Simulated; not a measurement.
# Optical spectrum of GaN, level by level, part 2 of 2

Settings are changed, step by step, from a base run on GaN.

DFT, PBE, plane-wave PAW, default files, scalar-relativistic, independent-particle optical response without local fields.

So far, electronic dielectric constant ε∞, mean over x, y and z (by symmetry where fewer were run): step 2 (spectrum) 6.09.

In doubt: masses and optical values from hybrid runs of this build are listed as unsure, which bears on optical spectra.

**6. Functional r2SCAN**

Against step 2, at the same geometry, the functional and the cutoff change.

One rung up from the GGA: a meta-GGA.

This step: DFT, r2SCAN, plane-wave PAW, default files, scalar-relativistic, independent-particle optical response without local fields.

File input.yaml:

```yaml
crystal:
  lattice:
    - [0.0, 2.2535006075, 2.2535006075]
    - [2.2535006075, 0.0, 2.2535006075]
    - [2.2535006075, 2.2535006075, 0.0]
  atoms:
    - { symbol: Ga, position: [0.0, 0.0, 0.0] }
    - { symbol: "N", position: [0.25, 0.25, 0.25] }
kpoints:
  mp_grid: { grid: [9, 9, 9] }
scf:
  occupations: { method: fixed }
hamiltonian:
  xc: r2scan
  pseudopotentials: { kind: paw }
output:
  optics:
    e_range: [0, 20]
    de: 0.05
    sigma: 0.1
    nscf_kmesh: { grid: [10, 10, 10] }
    bands: { spectra_wanted_up_to: 20 }
```

Total energies of two functionals don't compare. The cutoff isn't typed and follows the default for these files.

Run with:

```sh
> dft run input.yaml --threads 4 --pin off --max-ram 8192MiB --backend cpu --events-out ev --progress --plain --runs-dir out
```

Numbers of over 12 decimals in the logs are rounded to 6 here.

Log:

```text
[...]
Crystal: 2 atoms, lattice volume = 22.888 Å³
Basis set: ecut = 500 eV, 561 PW (Γ), exchange–correlation on 96×96×96 points (64 copies of the dense FFT grid, shifted against one another)
Bands: 13, of which v1, the nominal top of the filled ones, is band 9 counted from 1 (8 counted from 0)
[...]
k-points: 35 of 729 (time reversal used)
[...]
SCF 1 converged in 10 iterations: F = -4176.372510 eV  dr2 = 6.91e-13
[...]
SCF converged after 10 iterations
Free energy (F): -4176.372510 eV
[...]
Fermi energy:    9.374221 eV
[...]
(head of the table of spectra)
# eps_inf(xx yy zz) = 5.474682 5.474682 5.474682
# eps_inf_bands = all
# eps_inf_summed_bands(xx yy zz) = 5.387205 5.387205 5.387205
# eps_inf_completed(xx yy zz) = 5.474682 5.474682 5.474682
# k_sum = mesh_cells
# eps2_relative_error = 0.0012
# eps_inf_relative_error = 0.0038
# f_sum_n_eff(xx yy zz) = 8.470447 8.470447 8.470447 of n_electrons = 18.000000
# f_sum_n_eff_momentum_only(xx yy zz) = 7.108235 7.108235 7.108235
# n_bands = 23
# n_bands_set_by = photon_energy
# valid_up_to_ev = 32.490468
# evaluated_top_ev = 56.050000
# all_electron_strengths = true
# band_completion = completed
# lanczos_steps = 7
# wanted_up_to_ev = 20.000000
# change_inside_cells = 0.0006 (estimated)
```

It took 4.3 s on 4 threads of Intel Xeon Platinum 8488C (Sapphire Rapids), shared host; peak memory 0.73 GiB.

Read-outs, printed or worked out from the files:

| Item | Value |
| --- | --- |
| electronic dielectric constant ε∞, mean over x, y and z (by symmetry where fewer were run) | 5.475 |
| absorption onset, first axis (α over 10⁴ cm⁻¹, or the direct gap if that lies higher) | 2.148 eV |
| main peak of Im epsilon, first axis | 9.701 eV |
| photocurrent from vertical transitions in a film 500 nm thick on a perfect mirror (two passes), AM1.5G, no front reflection, all carriers collected | 11.26 mA/cm² |
| least direct gap on the mesh | 2.127 eV |
| spectra valid up to | 32.49 eV |
| electrons in the f-sum | 8.470 |

The Im ε has structure finer than the step of the table below, so its rows give means over 1 eV, whole bins alone (the curve runs from 0 to 20 eV). Peaks (eV: height): base run 7.2: 8.42, 9.0: 9.93, 11.4: 8.12; functional r2SCAN 7.8: 7.80, 9.7: 8.88, 12.1: 7.60.

The runs together. Im ε against photon energy; means over each step:

```csv
photon energy (eV),base run,functional r2SCAN
1,0,0
2,0.779,0.235
3,1.53,1.16
4,1.90,1.52
5,2.76,1.95
6,5.88,3.54
7,8.29,6.96
8,5.30,7.30
9,6.89,3.75
10,6.06,7.49
11,5.61,4.93
12,5.19,5.95
13,2.55,4.02
14,1.56,2.19
15,0.946,1.36
16,0.806,0.894
17,0.751,0.761
18,0.751,0.743
19,0.550,0.721
```

ε∞ goes from 6.09 to 5.47, the least direct gap goes from 1.72 to 2.13 eV, the onset goes from 1.74 to 2.15 eV and the main peak goes from 9.02 to 9.70 eV, at 1.4 times the base run's time.

**7. Static response with local fields, r2SCAN**

A static field by perturbation theory: the induced potential is included, and the Born charges come with it.

This step: DFT, r2SCAN, plane-wave PAW, default files, scalar-relativistic, static field response by perturbation theory with local fields.

input.yaml, the sections that differ from step 6:

```yaml
dielectric: {}
# crystal, kpoints, scf, hamiltonian: as in step 6
# output: removed
```

Log:

```text
[...]
Crystal: 2 atoms, lattice volume = 22.888 Å³
Basis set: ecut = 500 eV, 561 PW (Γ), exchange–correlation on 96×96×96 points (64 copies of the dense FFT grid, shifted against one another)
Bands: 13, of which v1, the nominal top of the filled ones, is band 9 counted from 1 (8 counted from 0)
[...]
k-points: 125 of 729 (irreducible under 4 space group operations, time reversal used)
[...]
SCF 1 converged in 10 iterations: F = -4176.372510 eV  dr2 = 6.91e-13
[...]
DFPT response loops at Γ: preconditioner auto → none (the input reference at scf.mixing.eps_inf says where Resta's filter doesn't serve); β = 0.50; Broyden in place of MSR1
[...]
Bands: 10, of which v1, the nominal top of the filled ones, is band 9 counted from 1 (8 counted from 0)
k-points: 110 of 1000 (irreducible under 6 space group operations, time reversal used)
[...]
SCF 1 converged in 3 iterations: F = -4176.371357 eV  dr2 = 1.94e-8
[...]
SCF converged after 10 iterations
Free energy (F): -4176.372510 eV
[...]
Fermi energy:    9.374221 eV
[...]
ε∞ (high-frequency dielectric tensor):
[...]
solved inside a basis spanned on kpoints, on 10×10×10 k-points, its susceptibility summed on 14×14×14: ε∞ is read to err by 1.5e-2, Z* by 1.4e-2 e (field_mesh: kpoints solves on kpoints); Z* is corrected for what the basis lacks
```

Run time: 14 s. Hardware: 4 threads; peak memory 0.8 GiB; 51 s of CPU time.

Numbers from this step:

* electronic dielectric constant ε∞, mean over x, y and z (by symmetry where fewer were run): 5.535

ε∞ with local fields:

```
5.53 0.00 0.00
0.00 5.53 0.00
0.00 0.00 5.53
```

Diagonal elements. Born, by row:

```csv
atom,Z*xx (e),Z*yy (e),Z*zz (e)
Ga1,2.677,2.677,2.677
N2,-2.677,-2.677,-2.677
```

The ε∞ with local fields is isotropic, 5.53.

**8. Cost and result**

Missteps, static runs and runs along another axis are left out of this table.

Times are for 4 threads of Intel Xeon Platinum 8488C (Sapphire Rapids), shared host. Results by setting:

```csv
no.,run,least direct gap on the mesh (eV),"electronic dielectric constant ε∞, mean over x, y and z (by symmetry where fewer were run)",time,memory (GiB)
1,spectrum,1.717,6.093,3.1 s,0.67
2,"base functional on a coarse mesh, 9×9×9 (k not converged)",1.716,6.168,1 s,0.42
3,hybrid HSE06 (k not converged),2.957,4.727,6.4 min,1.4
4,functional LDA,1.732,6.192,3.1 s,0.66
5,functional r2SCAN,2.127,5.475,4.3 s,0.73
```

**9. Summary of results**

| Quantity | Value |
| --- | --- |
| electronic dielectric constant ε∞, mean over x, y and z (by symmetry where fewer were run) (independent particles) | 6.09 |
| absorption onset, first axis (α over 10⁴ cm⁻¹, or the direct gap if that lies higher) | 1.74 eV |
| main peak of Im epsilon, first axis | 9.02 eV |
| photocurrent from vertical transitions in a film 500 nm thick on a perfect mirror (two passes), AM1.5G, no front reflection, all carriers collected | 20.8 mA/cm² |
| electronic dielectric constant ε∞, mean over x, y and z (by symmetry where fewer were run) (static response with local fields, r2SCAN) | 5.53 |

**Reading.** ε∞ moves most in “hybrid HSE06, against base functional on a coarse mesh, 9×9×9” (-23 %), “functional r2SCAN” (-10 %) and “functional LDA” (+2 %). The absorption coefficient passes 10⁴ cm⁻¹ at 1.74 eV, inside the visible range. Across the runs of step 8 the least direct gap on the mesh runs from 1.72 eV (base functional on a coarse mesh, 9×9×9 (k not converged)) to 2.96 eV (hybrid HSE06 (k not converged)), while the wall time spans a factor of 379. In the base spectrum excitons and phonon-assisted transitions are missing, and so are local fields; PBE gaps are as a rule too small, which pulls the onset down and ε∞ up. In the base run ε includes the program's bounded estimate of what the bands above those summed add.

[Logs are printed without paths, hosts, clocks, repeated set-up lines and the standing remarks that a program may print on its own settings, such as how far it seeks lower states.]

[Hosts, paths, dates, database ids (printed as entryN), source tags and the programs' standing remarks are cut or masked in the printed files.]
